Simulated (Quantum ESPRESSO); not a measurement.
# Calculated records

### CrB2: energy against a fixed spin moment

Symmetry: P6/mmm, No. 191, hexagonal system. The conventional cell has a = 2.970 Å, b = 2.970 Å, c = 3.070 Å, α = 90.00°, β = 90.00°, γ = 120.00°. Cr has 12 B at 2.30 Å nearest. Nearest to B lie 3 B at 1.71 Å and 6 Cr at 2.30 Å. Farther neighbours are not listed.

```yaml
method: revPBE; plane waves with GBRV 1.5 PBEsol potentials, no spin-orbit coupling (and 1 further level or step)
program: Quantum ESPRESSO 7.5
settings_of_one_run: GBRV 1.5 PBEsol, potential files B: b_pbesol_v1.4.uspp.F.UPF, Cr: cr_pbesol_v1.5.uspp.F.UPF, cutoff 544.23 eV, 10×10×10 k-mesh, 18 bands, fermi-dirac occupations, smearing width 0.136 eV, collinear spin, SCF threshold 6.00e-9, diagonalization cg, input dft revpbe, starting moments 2.5 0 0 μB
cost: 10 runs, 3.5 min in all on 2 MPI ranks of Intel Xeon Platinum 8375C at 2.90GHz (Ice Lake), shared host (the runs of this entry)
notes: The run is spin-polarised, with a total moment of 1.32 μB a cell (absolute 1.44). Known weakness: potentials made for another functional. The cell holds one seeded atom, so opposed orders, which may lie lower, cannot form in it.
moment_of_the_free_run: 1.32 μB a cell
energy_at_zero_total_moment: 72.2 meV a cell over the lowest
delta_e_delta_m2_from_the_lowest_point_to_1p68_and_to_0p96_mu_b: 109 and 77 meV/μB²
```

At zero total moment the site moments vanish, so the 72 meV a cell is the energy of forming them. The points show one minimum alone.

[Logs and program files are shortened in this print: banners, set-up blocks, solver, clock and traceback lines can be left out without a mark of their own.]

[Logs are printed without paths, hosts, clocks, repeated set-up lines and the standing remarks that a program may print on its own settings, such as how far it seeks lower states.]

[Hosts, paths, dates, database ids (printed as entryN), source tags and the programs' standing remarks are cut or masked in the printed files.]

[Where a cell is said to come from a database of computed structures, the database is the Materials Project.]
